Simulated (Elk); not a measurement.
# MnB: which magnetic order is lowest, part 2 of 2

Aim: find out whether MnB carries moments, and which collinear order costs least.

Elk 11.2.3 (patched build); PBE; all-electron APW+lo, Dirac cores, scalar-relativistic bands.

So far. Step 2 (Run 1 (ferro ++++)): After 20 cycles the largest moment stands at 2.00 μB.

## (3) Order 2, typed as antiferro ++--

An opposed order shows whether the pairs that it reverses prefer unlike signs.

Input file elk.in:

```
tasks
  0

xctype
  20

rgkmax
  7.0

nempty
  8

swidth
  0.001837

reducebf
  0.5

epsengy
  1e-05

maxscl
  100

lmaxi
  3

spinpol
  .true.

sppath
  './'

avec
  10.51289036145 0.00000000000 0.00000000000
  0.00000000000 5.62543121409 0.00000000000
  0.00000000000 0.00000000000 7.83715344227

atoms
  2
  'Mn.in'
  4
  0.1758800000 0.2500000000 0.1208300000   0.000000 0.000000 -0.175000
  0.3241200000 0.7500000000 0.6208300000   0.000000 0.000000 -0.175000
  0.6758800000 0.2500000000 0.3791700000   0.000000 0.000000 0.175000
  0.8241200000 0.7500000000 0.8791700000   0.000000 0.000000 0.175000
  'B.in'
  4
  0.0341000000 0.2500000000 0.6128000000   0.000000 0.000000 0.000000
  0.4659000000 0.7500000000 0.1128000000   0.000000 0.000000 0.000000
  0.5341000000 0.2500000000 0.8872000000   0.000000 0.000000 0.000000
  0.9659000000 0.7500000000 0.3872000000   0.000000 0.000000 0.000000

ngridk
  6 10 8
```

The run is started by

```bash
> OMP_NUM_THREADS=4 elk
```

Numbers of over 12 decimals in the logs are rounded to 6 here.

Log:

```text
Warning(init1): few empty states an atom for a second variation :    8.000000000
 they are its basis, with spin, DFT+U, afieldc (12 by default), in Hartree-Fock and RDMFT; 30 and more for pressures
Warning(gndstate): core states of species 2 leak from the muffin-tin :   0.1651964412E-03

--- INFO.OUT ---
┌─────────────────────────┐
│ Elk code version 11.2.3 │
└─────────────────────────┘

All units are atomic (Hartree, Bohr, etc.)

┌─────────────────────────────────────────────────┐
│ Ground-state run starting from atomic densities │
└─────────────────────────────────────────────────┘

Lattice vectors :
   10.51289036       0.000000000       0.000000000
   0.000000000       5.625431214       0.000000000
   0.000000000       0.000000000       7.837153442

Species : 1 (Mn)
 parameters loaded from : Mn.in
 name : manganese
 nuclear charge    :   -25.00000000
 electronic charge :    25.00000000
 atomic mass :    100145.9370
 muffin-tin radius :    2.400000000
 number of radial points in muffin-tin :    993
 inner part over the whole radius :   0.9953723401E-02
 number on inner part of muffin-tin    :    700
 approximate nuclear radius :   0.7074591925E-04
 number of mesh points to nuclear radius :    330
 atomic positions (lattice), magnetic fields (Cartesian) :
  1 :   0.17588000  0.25000000  0.12083000    0.00000000  0.00000000 -0.17500000
  2 :   0.32412000 -0.25000000 -0.37917000    0.00000000  0.00000000 -0.17500000
  3 :  -0.32412000  0.25000000  0.37917000    0.00000000  0.00000000  0.17500000
  4 :  -0.17588000 -0.25000000 -0.12083000    0.00000000  0.00000000  0.17500000

Species : 2 (B)
 parameters loaded from : B.in
 name : boron
 nuclear charge    :   -5.000000000
 electronic charge :    5.000000000
 atomic mass :    19707.24742
 muffin-tin radius :    1.674372732
 number of radial points in muffin-tin :    593
 inner part over the whole radius :   0.9943139500E-02
 number on inner part of muffin-tin    :    404
 approximate nuclear radius :   0.4534157419E-04
 number of mesh points to nuclear radius :    162
 atomic positions (lattice), magnetic fields (Cartesian) :
  1 :   0.03410000  0.25000000 -0.38720000    0.00000000  0.00000000  0.00000000
  2 :   0.46590000 -0.25000000  0.11280000    0.00000000  0.00000000  0.00000000
  3 :  -0.46590000  0.25000000 -0.11280000    0.00000000  0.00000000  0.00000000
  4 :  -0.03410000 -0.25000000  0.38720000    0.00000000  0.00000000  0.00000000

Total number of atoms per unit cell :    8
Total muffin-tin volume :    310.2744845
 ratio of muffin-tin to unit cell volume :   0.6694370721

Spin treatment :
 spin-polarised
 global magnetic field (Cartesian) :    0.000000000       0.000000000       0.000000000
 collinear magnetisation in z-direction

Number of Bravais lattice symmetries :    8
Number of crystal symmetries         :    8
Crystal has inversion symmetry
Real symmetric eigensolver will be used

k-point grid :      6    10     8
k-point offset :    0.000000000       0.000000000       0.000000000
k-point set is reduced with full crystal symmetry group
Total number of k-points :      120

Muffin-tin radius times maximum |G+k| :    7.000000000
 using average radius
Maximum |G+k| for APW functions       :    3.436111745
Maximum (1/2)|G+k|²                   :    5.903431962
Maximum |G| for potential and density :    12.00000000
Constant for pseudocharge density :    7
 order of it for each species :   14  14
 order of it for pair densities of each species (exact exchange by exxq0 0: 14) :   14   5
Radial integration step length :    1

G-vector grid sizes :     42    24    30
Number of G-vectors :    13501

Maximum angular momentum used for
 APW functions            :    8
 outer part of muffin-tin :    6
 inner part of muffin-tin :    3

Number of empty states         :     64
Total number of valence states :    202
Total number of core states    :     48

Third-order local-orbitals added for an l without core states : T
Total number of local-orbitals :    120

Exchange-correlation functional :     20     0     0
 Perdew-Burke-Ernzerhof, Phys. Rev. Lett. 77, 3865 (1996)
 gradient requirement :    1
 generalised gradient approximation (GGA)

Smearing type :    3
 Fermi-Dirac
Smearing width :   0.1837000000E-02
Effective electronic temperature (K) :    580.0787206

Mixing type :    3
 Broyden mixing, J. Phys. A: Math. Gen. 17, L317 (1984)

Kohn-Sham potential initialised from atomic data

┌──────────────────────────────┐
│ Self-consistent loop started │
└──────────────────────────────┘

┌─────────────────┐
│ Loop number : 1 │
└─────────────────┘

Energies :
 Fermi                       :     0.314510
 sum of occupied eigenvalues :     -2739.3839392985
 electron kinetic            :      4774.0950914111
 core electron kinetic       :      4303.2528561657
 Coulomb                     :     -9284.7512349855
 Coulomb potential           :     -7243.7889589541
 nuclear-nuclear             :     -842.01913861181
 electron-nuclear            :     -9671.9792331497
 Hartree                     :      1229.2471367760
 Madelung                    :     -5662.8567555085
 xc potential                :     -269.30405747345
 xc effective B-field        :    -0.334612
 external B-field            :      0.000000
 exchange                    :     -218.85853268699
 correlation                 :     -5.346595
 electron entropic           :    -0.17110661184616E-02
 total energy                :     -4734.8629820246
 (external B-field energy excluded from total)

Density of states at Fermi energy :    149.1736401
 (states/Hartree/unit cell)

Estimated indirect band gap :   0.2071997114E-03
 from k-point 35 to k-point 47
Estimated direct band gap   :   0.4187571557E-02
 at k-point 47

Charges :
 core                        :    48.00000000
 valence                     :    72.00000000
 interstitial                :    8.369548002
 muffin-tins (core leakage)
  species : 1 (Mn)
   atom 1                    :    23.79790819     ( -0.2246771977E-06)
   atom 2                    :    23.79790819     ( -0.2246771977E-06)
   atom 3                    :    23.79790819     ( -0.2246771977E-06)
   atom 4                    :    23.79790819     ( -0.2246771977E-06)
  species : 2 (B)
   atom 1                    :    4.109704805     (  0.1655977891E-03)
   atom 2                    :    4.109704805     (  0.1655977891E-03)
   atom 3                    :    4.109704805     (  0.1655977891E-03)
   atom 4                    :    4.109704805     (  0.1655977891E-03)
 total in muffin-tins        :    111.6304520
 total calculated charge     :    119.9987340
 total charge                :    120.0000000
 error                       :   0.1265957140E-02

Moments :
 interstitial                :  -0.5613917214E-16
 muffin-tins
  species : 1 (Mn)
   atom 1                    :    2.080489638
   atom 2                    :    2.080489638
   atom 3                    :   -2.080489638
   atom 4                    :   -2.080489638
  species : 2 (B)
   atom 1                    :  -0.1805194609E-01
   atom 2                    :  -0.1805194609E-01
   atom 3                    :   0.1805194609E-01
   atom 4                    :   0.1805194609E-01
 total in muffin-tins        :    0.000000000
 total moment                :  -0.5613917214E-16

[... earlier loops left out ...]

┌──────────────────┐
│ Loop number : 26 │
└──────────────────┘

Energies :
 Fermi                       :     0.388921
 sum of occupied eigenvalues :     -2730.6976406995
 electron kinetic            :      4791.1566768775
 core electron kinetic       :      4302.9896317432
 Coulomb                     :     -9299.6723223895
 Coulomb potential           :     -7229.3161573742
 nuclear-nuclear             :     -842.01913861181
 electron-nuclear            :     -9716.6308426073
 Hartree                     :      1258.9776588296
 Madelung                    :     -5685.0142437024
 xc potential                :     -292.33639818055
 xc effective B-field        :    -0.201762
 external B-field            :      0.000000
 exchange                    :     -220.25475752750
 correlation                 :     -5.372784
 electron entropic           :    -0.25514967332627E-02
 total energy                :     -4734.1457382812
 (external B-field energy excluded from total)

Density of states at Fermi energy :    230.3018838
 (states/Hartree/unit cell)

Estimated indirect band gap :   0.4313559595E-04
 from k-point 38 to k-point 64
Estimated direct band gap   :   0.1950605684E-02
 at k-point 27

Charges :
 core                        :    48.00000000
 valence                     :    72.00000000
 interstitial                :    7.777348066
 muffin-tins (core leakage)
  species : 1 (Mn)
   atom 1                    :    24.29101478     ( -0.2246775903E-06)
   atom 2                    :    24.29101478     ( -0.2246775903E-06)
   atom 3                    :    24.29101478     ( -0.2246775903E-06)
   atom 4                    :    24.29101478     ( -0.2246775903E-06)
  species : 2 (B)
   atom 1                    :    3.764648205     (  0.1651964412E-03)
   atom 2                    :    3.764648205     (  0.1651964412E-03)
   atom 3                    :    3.764648205     (  0.1651964412E-03)
   atom 4                    :    3.764648205     (  0.1651964412E-03)
 total in muffin-tins        :    112.2226519
 total calculated charge     :    119.9986086
 total charge                :    120.0000000
 error                       :   0.1391419564E-02

Moments :
 interstitial                :  -0.8701221311E-16
 muffin-tins
  species : 1 (Mn)
   atom 1                    :    1.573531000
   atom 2                    :    1.573531000
   atom 3                    :   -1.573531000
   atom 4                    :   -1.573531000
  species : 2 (B)
   atom 1                    :  -0.1919557038E-01
   atom 2                    :  -0.1919557038E-01
   atom 3                    :   0.1919557038E-01
   atom 4                    :   0.1919557038E-01
 total in muffin-tins        :   0.4440892099E-15
 total moment                :   0.3570769967E-15

┌──────────────────────────────┐
│ Self-consistent loop stopped │
└──────────────────────────────┘

Warning : core states of species 2 leak from the muffin-tin :   0.1651964412E-03

Wrote STATE.OUT
```

Run time: 26 min. Hardware: 4 threads of Arm Neoverse V2, shared host; peak memory 0.62 GiB; 1.7 h of CPU time.

Spin moment in the muffin-tin sphere by atom:

| atom | spin moment in the muffin-tin sphere (μB) |
| --- | --- |
| Mn1 | 1.57 |
| Mn2 | 1.57 |
| Mn3 | -1.57 |
| Mn4 | -1.57 |
| B5 | -0.02 |
| B6 | -0.02 |
| B7 | 0.02 |
| B8 | 0.02 |

This step gave:

```yaml
density_of_states_at_the_fermi_level: 8.463 states/eV/cell
moment_between_the_spheres: 0 μB
magnetization: 0 μB
final_state: antiferromagnetic
```

It lies 162 meV a seeded atom over the first start, and its largest moment is 1.57 μB against 2.00 μB.

## (4) Run 3 (no spin polarisation)

A run without seeds gives the energy of the state without moments.

Changes to elk.in since step 3:

```diff
@@ -15,5 +15,2 @@
 
-reducebf
-  0.5
-
 epsengy
@@ -26,5 +23,2 @@
   3
-
-spinpol
-  .true.
 
@@ -42,6 +36,6 @@
   4
-  0.1758800000 0.2500000000 0.1208300000   0.000000 0.000000 -0.175000
-  0.3241200000 0.7500000000 0.6208300000   0.000000 0.000000 -0.175000
-  0.6758800000 0.2500000000 0.3791700000   0.000000 0.000000 0.175000
-  0.8241200000 0.7500000000 0.8791700000   0.000000 0.000000 0.175000
+  0.1758800000 0.2500000000 0.1208300000   0.000000 0.000000 0.000000
+  0.3241200000 0.7500000000 0.6208300000   0.000000 0.000000 0.000000
+  0.6758800000 0.2500000000 0.3791700000   0.000000 0.000000 0.000000
+  0.8241200000 0.7500000000 0.8791700000   0.000000 0.000000 0.000000
   'B.in'
```

The run is started by

```bash
> OMP_NUM_THREADS=4 elk
```

Log:

```text
Warning(gndstate): core states of species 2 leak from the muffin-tin :   0.1649078834E-03

--- INFO.OUT ---
┌─────────────────────────┐
│ Elk code version 11.2.3 │
└─────────────────────────┘

All units are atomic (Hartree, Bohr, etc.)

┌─────────────────────────────────────────────────┐
│ Ground-state run starting from atomic densities │
└─────────────────────────────────────────────────┘

Lattice vectors :
   10.51289036       0.000000000       0.000000000
   0.000000000       5.625431214       0.000000000
[...]
atom 2                    :    3.756840710     (  0.1649078834E-03)
   atom 3                    :    3.756840710     (  0.1649078834E-03)
   atom 4                    :    3.756840710     (  0.1649078834E-03)
 total in muffin-tins        :    112.2082279
 total calculated charge     :    119.9988291
 total charge                :    120.0000000
 error                       :   0.1170883317E-02

┌──────────────────────────────┐
│ Self-consistent loop stopped │
└──────────────────────────────┘

Warning : core states of species 2 leak from the muffin-tin :   0.1649078834E-03

Wrote STATE.OUT

[key lines of the parts left out:]
total energy                :     -4734.1339871606
```

It took 1.8 min on 4 threads; peak memory 0.28 GiB; 7.3 min of CPU time.

This step gave:

```
density of states at the Fermi level : 11.42 states/eV/cell
final state                          : non-magnetic (no spin polarisation)
```

It lies 242 meV a seeded atom over the first start.

## (5) Ranking

These are free energies at a smearing of 0.05 eV, so its entropy term is in the differences. They are divided by the number of seeded atoms, so that cells of unlike size compare.

Orders:

| start | final state | typed order kept | energy over the lowest (meV a seeded atom) | largest sphere moment (μB) | net moment (μB a primitive cell) | DOS at the Fermi level (states/eV a primitive cell) | mesh matched | CPU time (s) |
| --- | --- | --- | --- | --- | --- | --- | --- | --- |
| ferro ++++ | ferromagnetic | yes | 0 | 2.002 | 7.615 | 3.601 | yes | 4634 |
| antiferro ++-- | antiferromagnetic | yes | 162.3 | 1.574 | 0 | 8.463 | yes | 6159 |
| no spin polarisation | non-magnetic | - | 242.2 | 0 | 0 | 11.42 | yes | 440.4 |

## (6) Results

| Quantity | Value |
| --- | --- |
| lowest state found | ferromagnetic (typed ferro ++++) |
| largest site moment | 2.00 μB |
| next state | antiferromagnetic, 162 meV a seeded atom higher |
| energy gained by spin polarisation | 242 meV a seeded atom |

The lowest state found is ferromagnetic, reached from the start ferro ++++, with moments up to 2.00 μB. The next state costs 162 meV a seeded atom. Only 3 starts are shown; other collinear patterns, canted and longer-period orders are not.

[Logs and program files are shortened in this print: banners, set-up blocks, solver, clock and traceback lines can be left out without a mark of their own.]

[Logs are printed without paths, hosts, clocks, repeated set-up lines and the standing remarks that a program may print on its own settings, such as how far it seeks lower states.]

[Hosts, paths, dates, database ids (printed as entryN), source tags and the programs' standing remarks are cut or masked in the printed files.]

[Where a cell is said to come from a database of computed structures, the database is the Materials Project.]
